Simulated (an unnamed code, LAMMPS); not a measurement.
## A ladder of settings on liquid dimethylformamide at 298 K (108 atoms)

Aim: see how far forces, energy, pressure and gap of liquid dimethylformamide at 298 K (108 atoms) move when the settings change, and what each change costs. A setting counts as converged where the r.m.s. difference of forces stays under 1 % of the r.m.s. force.

Program: the unnamed code. Level of theory: Kohn-Sham DFT, PBE+D3(BJ), PAW (set soft_2), plane waves. Results are calculated unless marked as measured.

### Step 1. The structure

The cell holds 108 atoms: 27 C, 9 N, 9 O and 63 H. Cell: a = 10.496 Å, b = 10.496 Å, c = 10.496 Å, α = 90.0°, β = 90.0°, γ = 90.0°. 9 dimethylformamide placed at random, at 0.945 g/cm³; overlaps pushed apart, then 10 ps at 398 K with MMFF94 bonds, angles, torsions, charges and radii (Halgren, J. Comput. Chem. 17, 490 (1996)) in harmonic and 12-6 forms. Snapshot after 20 ps at 298 K and fixed volume.

Limits known from the start: The network of contacts between molecules at the start is that of the classical potential that made the cell, and needn't be the one that DFT or experiment would give. The density was typed from a rule of thumb and may lie off the real one at this temperature. Sampling is at Γ alone, for a cell whose shortest periodic width is 10 Å.

### Step 2. The classical run that made the cell

A classical potential makes the cell.

This step: classical MD, MMFF94 bonds, angles, torsions, charges and radii (Halgren, J. Comput. Chem. 17, 490 (1996)) in harmonic and 12-6 forms (LAMMPS 22 Jul 2025 - Update 4).

File in.lmp:

```
# liquid dimethylformamide
units real
atom_style full
boundary p p p
bond_style harmonic
angle_style harmonic
dihedral_style opls
improper_style harmonic
special_bonds lj 0 0 0.5 coul 0 0 0.75
read_data data.lmp
neigh_modify delay 0 every 1 check yes one 4000
comm_modify cutoff 12.0
timestep 0.5
thermo_style custom step time temp pe press density
thermo_modify norm yes
# push overlapping molecules apart
pair_style soft 2.6
pair_coeff * * 0.0
variable a equal ramp(1,60)
fix ad all adapt 1 pair soft a * * v_a
velocity all create 398 288164 mom yes dist gaussian
fix lim all nve/limit 0.03
fix lan all langevin 398 398 50 288165 zero yes
thermo 1000
run 3000 post no
unfix ad
pair_style lj/cut/coul/long 9.0
pair_modify mix arithmetic tail yes
pair_coeff 1 1 0.0678 3.3680   # C
pair_coeff 2 2 0.0721 3.3270   # N
pair_coeff 3 3 0.0678 3.4070   # C
pair_coeff 4 4 0.0763 2.9870   # O
pair_coeff 5 5 0.0216 2.5400   # H
kspace_style pppm 1.0e-4
# [... 17 lines left out ...]
compute msd all msd com yes
thermo 5000
fix md all nvt temp 298 298 100
run 20000 post no
print "== T298: mean square displacement over the hold $(c_msd[4]:%.2f) A^2"
unfix md
uncompute msd
write_dump all custom T298.dump id type xs ys zs modify sort id
```

Command:

```bash
$ lmp -in in.lmp -log none -nocite
```

Numbers of over 12 decimals in the logs are rounded to 6 here.

Output:

```text
LAMMPS (22 Jul 2025 - Update 4)
Reading data file ...
  orthogonal box = (0 0 0) to (10.49648 10.49648 10.49648)
  108 atoms
  orthogonal box = (0 0 0) to (10.49648 10.49648 10.49648)
  99 bonds
  162 angles
  144 dihedrals
  9 impropers
   Step          Time           Temp          PotEng         Press         Density
         0   0              398            0.2068494     -504.9578       0.94460054
      1000   500            433.37646      1.3416804      23964.144      0.94460054
      2000   1000           434.42511      1.3853608      8006.895       0.94460054
      3000   1500           373.51652      1.5191803      25770.236      0.94460054
PPPM initialization ...
  G vector (1/distance) = 0.29265138
  grid = 6 6 6
  estimated relative force accuracy = 2.9592388e-05
   Step          Time           Temp          PotEng         Press         Density
      3000   1500           373.51652     -1.0720253      1411.8803      0.94460054
      3100   1550           373.51652     -2.4639201      4667.2723      0.94460054
      3200   1600           373.51652     -2.6539932      3451.9819      0.94460054
      3300   1650           373.51652     -2.7247197      1890.882       0.94460054
[... 2 lines left out ...]
  Energy initial, next-to-last, final =
     -1.07202531218333  -2.72443798467378  -2.72471969431186
  Force two-norm initial, final = 424.78968 8.29508
  Iterations, force evaluations = 300 600
   Step          Time           Temp          PotEng         Press         Density
         0   0              398           -2.7247197      2199.551       0.94460054
      1000   500            357.44335     -1.5257923      4656.2291      0.94460054
      2000   1000           340.79478     -1.7091315      7730.478       0.94460054
   Step          Time           Temp          PotEng         Press         Density
      2000   1000           340.79478     -1.7091315      7730.478       0.94460054
[... 5 lines left out ...]
   Step          Time           Temp          PotEng         Press         Density
[... 4 lines left out ...]
   Step          Time           Temp          PotEng         Press         Density
[... 2 lines left out ...]
     25000   24000          323.57548     -1.9918576     -1877.9373      0.94460054
     30000   29000          285.15168     -1.8963992      4864.41        0.94460054
     35000   34000          276.91113     -1.8472797     -7479.2231      0.94460054
     37000   36000          295.00788     -1.8842598     -3067.3453      0.94460054
== T298: mean square displacement over the hold 10.58 A^2
```

The input also reads data.lmp (atoms, bonds and types; not printed here).

### Step 3. Plane-wave single point

The first run fixes the reference, at a cutoff of 420 eV.

File input.yaml:

```yaml
crystal:
  lattice:
    - [10.49648, 0.0, 0.0]
    - [0.0, 10.49648, 0.0]
    - [0.0, 0.0, 10.49648]
  atoms:
    - { symbol: C, position: [0.23618, 0.04213, 0.26328] }
    - { symbol: "N", position: [0.27048, 0.95006, 0.16535] }
    - { symbol: C, position: [0.24748, 0.99633, 0.03694] }
    - { symbol: C, position: [0.28719, 0.82523, 0.19254] }
    - { symbol: O, position: [0.29418, 0.74419, 0.10956] }
    - { symbol: H, position: [0.27617, 0.13599, 0.26089] }
    - { symbol: H, position: [0.1336, 0.05512, 0.26916] }
    - { symbol: H, position: [0.26601, 0.00468, 0.3551] }
    - { symbol: H, position: [0.28044, 0.08789, 0.00876] }
    - { symbol: H, position: [0.28106, 0.91694, 0.97784] }
    - { symbol: H, position: [0.14177, 0.99286, 0.03644] }
    - { symbol: H, position: [0.31328, 0.80709, 0.29617] }
    - { symbol: C, position: [0.69326, 0.83628, 0.34945] }
    - { symbol: "N", position: [0.79896, 0.75083, 0.34007] }
    - { symbol: C, position: [0.90463, 0.76456, 0.43367] }
    - { symbol: C, position: [0.76665, 0.63061, 0.29066] }
    - { symbol: O, position: [0.82557, 0.53526, 0.3219] }
    - { symbol: H, position: [0.71459, 0.92111, 0.41149] }
    - { symbol: H, position: [0.65902, 0.87236, 0.25434] }
    - { symbol: H, position: [0.61147, 0.79779, 0.3957] }
    - { symbol: H, position: [0.92123, 0.86541, 0.43909] }
    - { symbol: H, position: [0.87075, 0.72195, 0.52504] }
    - { symbol: H, position: [0.98359, 0.71553, 0.38452] }
    - { symbol: H, position: [0.69363, 0.62458, 0.21669] }
    - { symbol: C, position: [0.50229, 0.56092, 0.50728] }
    - { symbol: "N", position: [0.50526, 0.43212, 0.45331] }
    - { symbol: C, position: [0.38415, 0.37101, 0.42912] }
    - { symbol: C, position: [0.61214, 0.36217, 0.46689] }
    - { symbol: O, position: [0.63173, 0.25318, 0.4296] }
    - { symbol: H, position: [0.59264, 0.61138, 0.48892] }
    - { symbol: H, position: [0.43099, 0.61326, 0.4559] }
    - { symbol: H, position: [0.47593, 0.55362, 0.60948] }
    - { symbol: H, position: [0.39767, 0.26924, 0.40257] }
    - { symbol: H, position: [0.32451, 0.37455, 0.5155] }
    - { symbol: H, position: [0.33305, 0.41933, 0.34462] }
    - { symbol: H, position: [0.69532, 0.40751, 0.50272] }
    - { symbol: C, position: [0.86036, 0.24738, 0.26145] }
    - { symbol: "N", position: [0.94258, 0.25573, 0.15027] }
    - { symbol: C, position: [0.89886, 0.18269, 0.0396] }
    - { symbol: C, position: [0.05689, 0.31445, 0.1589] }
    - { symbol: O, position: [0.13591, 0.30942, 0.0748] }
    - { symbol: H, position: [0.86294, 0.15124, 0.30376] }
    - { symbol: H, position: [0.88869, 0.30395, 0.34712] }
    - { symbol: H, position: [0.76351, 0.2729, 0.22487] }
    - { symbol: H, position: [0.79873, 0.20135, 0.02241] }
    - { symbol: H, position: [0.95736, 0.2049, 0.95368] }
    - { symbol: H, position: [0.91546, 0.08427, 0.04921] }
    - { symbol: H, position: [0.07118, 0.35426, 0.25677] }
    - { symbol: C, position: [0.03492, 0.62938, 0.12534] }
    - { symbol: "N", position: [0.92881, 0.6568, 0.05109] }
    - { symbol: C, position: [0.86273, 0.54868, 0.98856] }
    - { symbol: C, position: [0.89303, 0.77225, 0.01414] }
    - { symbol: O, position: [0.80876, 0.79834, 0.93956] }
    - { symbol: H, position: [0.01724, 0.56464, 0.20487] }
    - { symbol: H, position: [0.11395, 0.58847, 0.0671] }
    - { symbol: H, position: [0.06265, 0.71679, 0.17548] }
    - { symbol: H, position: [0.79509, 0.57456, 0.91411] }
    - { symbol: H, position: [0.92921, 0.47732, 0.95419] }
    - { symbol: H, position: [0.80424, 0.49996, 0.05973] }
    - { symbol: H, position: [0.94195, 0.84087, 0.07089] }
    - { symbol: C, position: [0.42991, 0.52018, 0.03666] }
    - { symbol: "N", position: [0.50884, 0.41019, 0.99759] }
    - { symbol: C, position: [0.5243, 0.31047, 0.09127] }
    - { symbol: C, position: [0.54515, 0.39195, 0.87688] }
    - { symbol: O, position: [0.5997, 0.29881, 0.83393] }
    - { symbol: H, position: [0.48763, 0.57422, 0.1103] }
    - { symbol: H, position: [0.38746, 0.57318, 0.95287] }
    - { symbol: H, position: [0.34842, 0.47316, 0.0885] }
    - { symbol: H, position: [0.55913, 0.36152, 0.17857] }
    - { symbol: H, position: [0.43088, 0.27505, 0.1128] }
    - { symbol: H, position: [0.59252, 0.23934, 0.0555] }
    - { symbol: H, position: [0.51951, 0.47707, 0.82082] }
    - { symbol: C, position: [0.96385, 0.41794, 0.67526] }
    - { symbol: "N", position: [0.07723, 0.4884, 0.6397] }
    - { symbol: C, position: [0.15347, 0.55196, 0.73814] }
    - { symbol: C, position: [0.09358, 0.51718, 0.5137] }
    - { symbol: O, position: [0.17321, 0.59023, 0.47535] }
    - { symbol: H, position: [0.88759, 0.47768, 0.7067] }
    [... 24 atom lines left out ...]
    - { symbol: H, position: [0.87115, 0.90715, 0.69928] }
    - { symbol: H, position: [0.96714, 0.9787, 0.81721] }
    - { symbol: H, position: [0.19419, 0.03043, 0.58122] }
    - { symbol: H, position: [0.1678, 0.97271, 0.73159] }
    - { symbol: H, position: [0.12268, 0.88163, 0.60345] }
    - { symbol: H, position: [0.85732, 0.14719, 0.55001] }
kpoints:
  mp_grid: { grid: [1, 1, 1] }
hamiltonian:
  xc: pbe
  dispersion: d3bj
scf:
  occupations: { method: fixed }
output:
  forces: true
  stress: true
  populations: intrinsic
  dos:
    method: { smearing: { sigma: 0.15 } }
    de: 0.1
    projected: { site_lists: { C: [C], H: [H], "N": ["N"], O: [O] } }
  eigenvalues: true
  write_density: true
  write_potential: true
  volumetric_format: npy
```

Command:

```bash
$ dft run input.yaml --threads 4 --pin off --max-ram 8192MiB --backend cpu --events-out ev --progress --plain --runs-dir out
```

Output:

```text
Engine: dft, x86_64-unknown-linux-gnu
Pseudopotentials: kind: paw
Pseudopotential: C, paw, valence charge 4, recommended cutoff 420 eV (normal), C.paw
Pseudopotential: N, paw, valence charge 5, recommended cutoff 420 eV (normal), N.paw
Pseudopotential: O, paw, valence charge 6, recommended cutoff 420 eV (normal), O.paw
Pseudopotential: H, paw, valence charge 1, recommended cutoff 420 eV (normal), H.paw
[... 5 lines on functional and potentials left out ...]
Crystal: 108 atoms, lattice volume = 1156.461 Å³
Basis set: ecut = 420 eV, 22647 PW (Γ), exchange–correlation on 144×144×144 points (8 copies of the dense FFT grid, shifted against one another)
Bands: 243, of which v1, the nominal top of the filled ones, is band 135 counted from 1 (134 counted from 0)
Symmetry: 1 space group operations
Space group: P1 (ITA 1), of the structure as read, at distance tolerance 1.0e-4 Å
k-points: 1
[... 9 lines on functional and potentials left out ...]
Initial density: superposition of atomic densities (neutral atoms: chi_scale 0, normalization atom), corrected by the library's trained network
Initial wavefunctions: pseudopotential atomic-orbital guess
Functional: x = pbe(κ = 0.804, μ = 0.219515), c = pbe(β = 0.066725)
SCF iter   1: F=—  HF=-16347.982400 eV  |F-HF|=—  |Δ(HF+E_count)|=         —  Δρ=7.68e-3  dr2=6.11e-1  ethr=1.77e-3  ⟨swp⟩=5.0  Hψ=851  notcnv=0  defer=104
preconditioner: auto → Resta (q_TF=auto, 2.141 Å⁻¹)  ε∞=2.2  [insulator: Δε(μ)=4.202 eV  Ē_g=16.064 eV  n_scr=178 (ndim 8)  ℏωp=17.9 eV  f_vac=0.243  ε∞_Penn≈2.2]
SCF iter   2: F=—  HF=-16347.888498 eV  |F-HF|=—  |Δ(HF+E_count)|=   9.39e-2  Δρ=4.08e-3  dr2=1.34e-1  ethr=2.26e-4  ⟨swp⟩=2.0  Hψ=416  notcnv=0  defer=105
SCF iter   3: F=—  HF=-16347.878251 eV  |F-HF|=—  |Δ(HF+E_count)|=   1.02e-2  Δρ=1.84e-3  dr2=3.92e-2  ethr=4.95e-5  ⟨swp⟩=2.0  Hψ=275  notcnv=0  defer=106
SCF iter   4: F=—  HF=-16347.879938 eV  |F-HF|=—  |Δ(HF+E_count)|=   1.69e-3  Δρ=9.35e-4  dr2=1.18e-2  ethr=1.45e-5  ⟨swp⟩=2.0  Hψ=219  notcnv=0  defer=106
SCF iter   5: F=—  HF=-16347.878766 eV  |F-HF|=—  |Δ(HF+E_count)|=   1.17e-3  Δρ=1.95e-4  dr2=8.97e-4  ethr=4.35e-6  ⟨swp⟩=2.0  Hψ=267  notcnv=0  defer=106
SCF iter   6: F=—  HF=-16347.878835 eV  |F-HF|=—  |Δ(HF+E_count)|=   6.86e-5  Δρ=1.25e-4  dr2=2.14e-4  ethr=3.32e-7  ⟨swp⟩=2.0  Hψ=224  notcnv=0  defer=106
SCF iter   7: F=—  HF=-16347.878832 eV  |F-HF|=—  |Δ(HF+E_count)|=   3.57e-6  Δρ=5.29e-5  dr2=3.21e-5  ethr=7.94e-8  ⟨swp⟩=2.0  Hψ=271  notcnv=0  defer=105
SCF iter   8: F=—  HF=-16347.879898 eV  |F-HF|=—  |Δ(HF+E_count)|=   1.07e-3  Δρ=1.41e-5  dr2=1.90e-6  ethr=1.19e-8  ⟨swp⟩=2.0  Hψ=371  notcnv=0  defer=104
SCF iter   9: F=—  HF=-16347.879899 eV  |F-HF|=—  |Δ(HF+E_count)|=   7.92e-7  Δρ=5.83e-6  dr2=3.91e-7  ethr=7.03e-10  ⟨swp⟩=2.0  Hψ=272  notcnv=0  defer=105
SCF iter  10: F=—  HF=-16347.879899 eV  |F-HF|=—  |Δ(HF+E_count)|=   4.43e-8  Δρ=3.76e-6  dr2=1.59e-7  ethr=3.70e-11  ⟨swp⟩=21.0  Hψ=2484  notcnv=0
SCF iter  11: F=-16347.879899 eV  HF=-16347.879899 eV  |F-HF|=1.31e-9  |Δ(HF+E_count)|=   1.89e-8  Δρ=9.75e-7  dr2=1.00e-8  ethr=3.70e-11  ⟨swp⟩=8.0  Hψ=1126  notcnv=0
SCF 1 converged in 11 iterations: F = -16347.879899 eV  dr2 = 1.00e-8
  greatest PAW one-centre occupation: 0.877 electrons in one spin orbital (limit 2), on the O atom at site 16 (counted from 0), in its partial waves of l = 0
WARN: The input density's exchange-correlation potential varies sharply where the density is thin. Do not read a vacuum level from v_tot or v_xc, or from such a field of the output density. On a cell that repeats whose density bears no net charge and no dipole along the vacuum's axis use v_es (v_loc + v_h of the components); [...]
SCF converged after 11 iterations
Free energy (F): -16347.879899 eV
Harris-Foulkes:  -16347.879899 eV  (|F-HF|=1.31e-9)
Internal energy: -16347.879899 eV  (E = F + TS)
E sigma→0 (E₀):  -16347.879899 eV
Fermi energy:    -0.813722 eV
--- Per-component energies (eV) ---
  E_band       = -2254.489760
  E_kinetic    = 6105.534045
  E_local      = -20248.052771  (includes V_loc(G=0)·N_el)
  E_nonlocal   = 1688.623668
  E_hartree    = 7391.043418
  E_xc         = -3054.998494
  E_vxc        = -3850.960830  (∫ρ·V_xc dr)
  E_paw        = -5294.880324  (= ΣΔE_a)
  E_vpaw       = -731.656419  (= ΣTr[D̂ρ^β])
  E_aug_tail   = -0.063251  (compensation charges beyond the density's cutoff)
  E_ewald      = -2930.110014
  E_disp       = -4.976176  (pairwise vdW)
  E_smearing   = -0.000000  (= −TS)
  E_closure    = -0.000000  (closes the sum)
  Σ components = -16347.879899   (vs F -16347.879899, Δ=0.00e0)
--- Forces (eV/Å), atoms counted from 1 ---
  atom   1  C     -0.24312856    -1.17814576     1.00384614
  atom   2  N      0.59801646     2.30904335     0.85040695
  atom   3  C     -1.84781389    -2.91028522     0.32678784
  atom   4  C      1.20867557     0.61533350     0.40748236
  atom   5  O      0.04789053    -0.84097721    -0.36680263
  atom   6  H      0.68680856     0.63242665    -0.81650300
  atom   7  H     -0.49954068     0.04051373    -0.08765054
  atom   8  H      0.02395165    -0.28541342     0.39295327
  atom   9  H      0.56256245     0.90571821     0.30794878
  atom  10  H     -0.01379071     0.34694898    -0.50620184
  atom  11  H      0.07791274     0.48331257    -0.89654860
  atom  12  H     -0.63446840     0.09828553    -0.55081769
  atom  13  C     -0.40712449     2.45809125    -0.46626003
  atom  14  N     -0.79696371    -1.06955179    -0.57975605
[...]
atom 107  H     -0.36578955     0.74117032     0.03670677
  atom 108  H     -0.37426828    -0.06904980     0.21467642
  max |Σ_I F_I| component: 4.76e-5 eV/Å
--- Stress (GPa, compression-positive) ---
        1.134644       0.335210      -0.488698
        0.335212       1.737555      -0.611528
       -0.488698      -0.611530       0.256254
  P = ⅓ Tr σ = 1.0428 GPa (10.428 kbar)
--- Band table (eV) ---
  k-point 0: bands = ["-21.6321", "-21.5676", "-21.5427", "-21.4119", [... 227 levels ...], "10.3090", "10.3795", "10.4421", "10.4988", "10.5795", "10.6949", "10.7298", "10.7576", "10.8347", "10.8833", "10.9816", "11.0204"]
--- intrinsic populations: 108 sites ---
  site symbol       q [e]
     0      C      4.4319
     1      N      5.1284
     2      C      4.4261
[...]
107      H      0.8599
  spilling = -0.000000 (of n_electrons = 270.000000)
```

Elapsed: 14 s, on 4 threads of Intel Xeon Platinum 8259CL at 2.50GHz (Skylake/Cascade Lake), shared host; peak memory 1.2 GiB.

Reading the cycles: dr2 is the Hartree energy of the density residual (eV), the measure of convergence; HF is the Harris–Foulkes estimate of the energy, which meets the free energy F at convergence.

The program notes that the exchange-correlation potential is rough where the density is thin.

The run gave:

```yaml
free_energy: -16347.8799 eV
free_energy_per_atom: -151.3693 eV/atom
scf_cycles: 11
pressure: 1.043 GPa
r_m_s_force_component: 0.8562 eV/Å
longest_force: 4.109 eV/Å
fermi_energy: -0.8137 eV
spacing_of_highest_filled_and_lowest_empty_level: 3.938 eV
```

The r.m.s. force component of 0.86 eV/Å and the pressure of 1.0 GPa set the scale for the differences below.

(Continued in part 2 of 4.)

[Logs are printed without paths, hosts, clocks, repeated set-up lines and the standing remarks that a program may print on its own settings, such as how far it seeks lower states.]

[Hosts, paths, dates, database ids (printed as entryN), source tags and the programs' standing remarks are cut or masked in the printed files.]

[The MMFF94 radii named for the starting cell were scaled by 0.96; in molecules described by MMFF94, hydrogen bound to N, O or S took a small fixed 12-6 site in their place.]
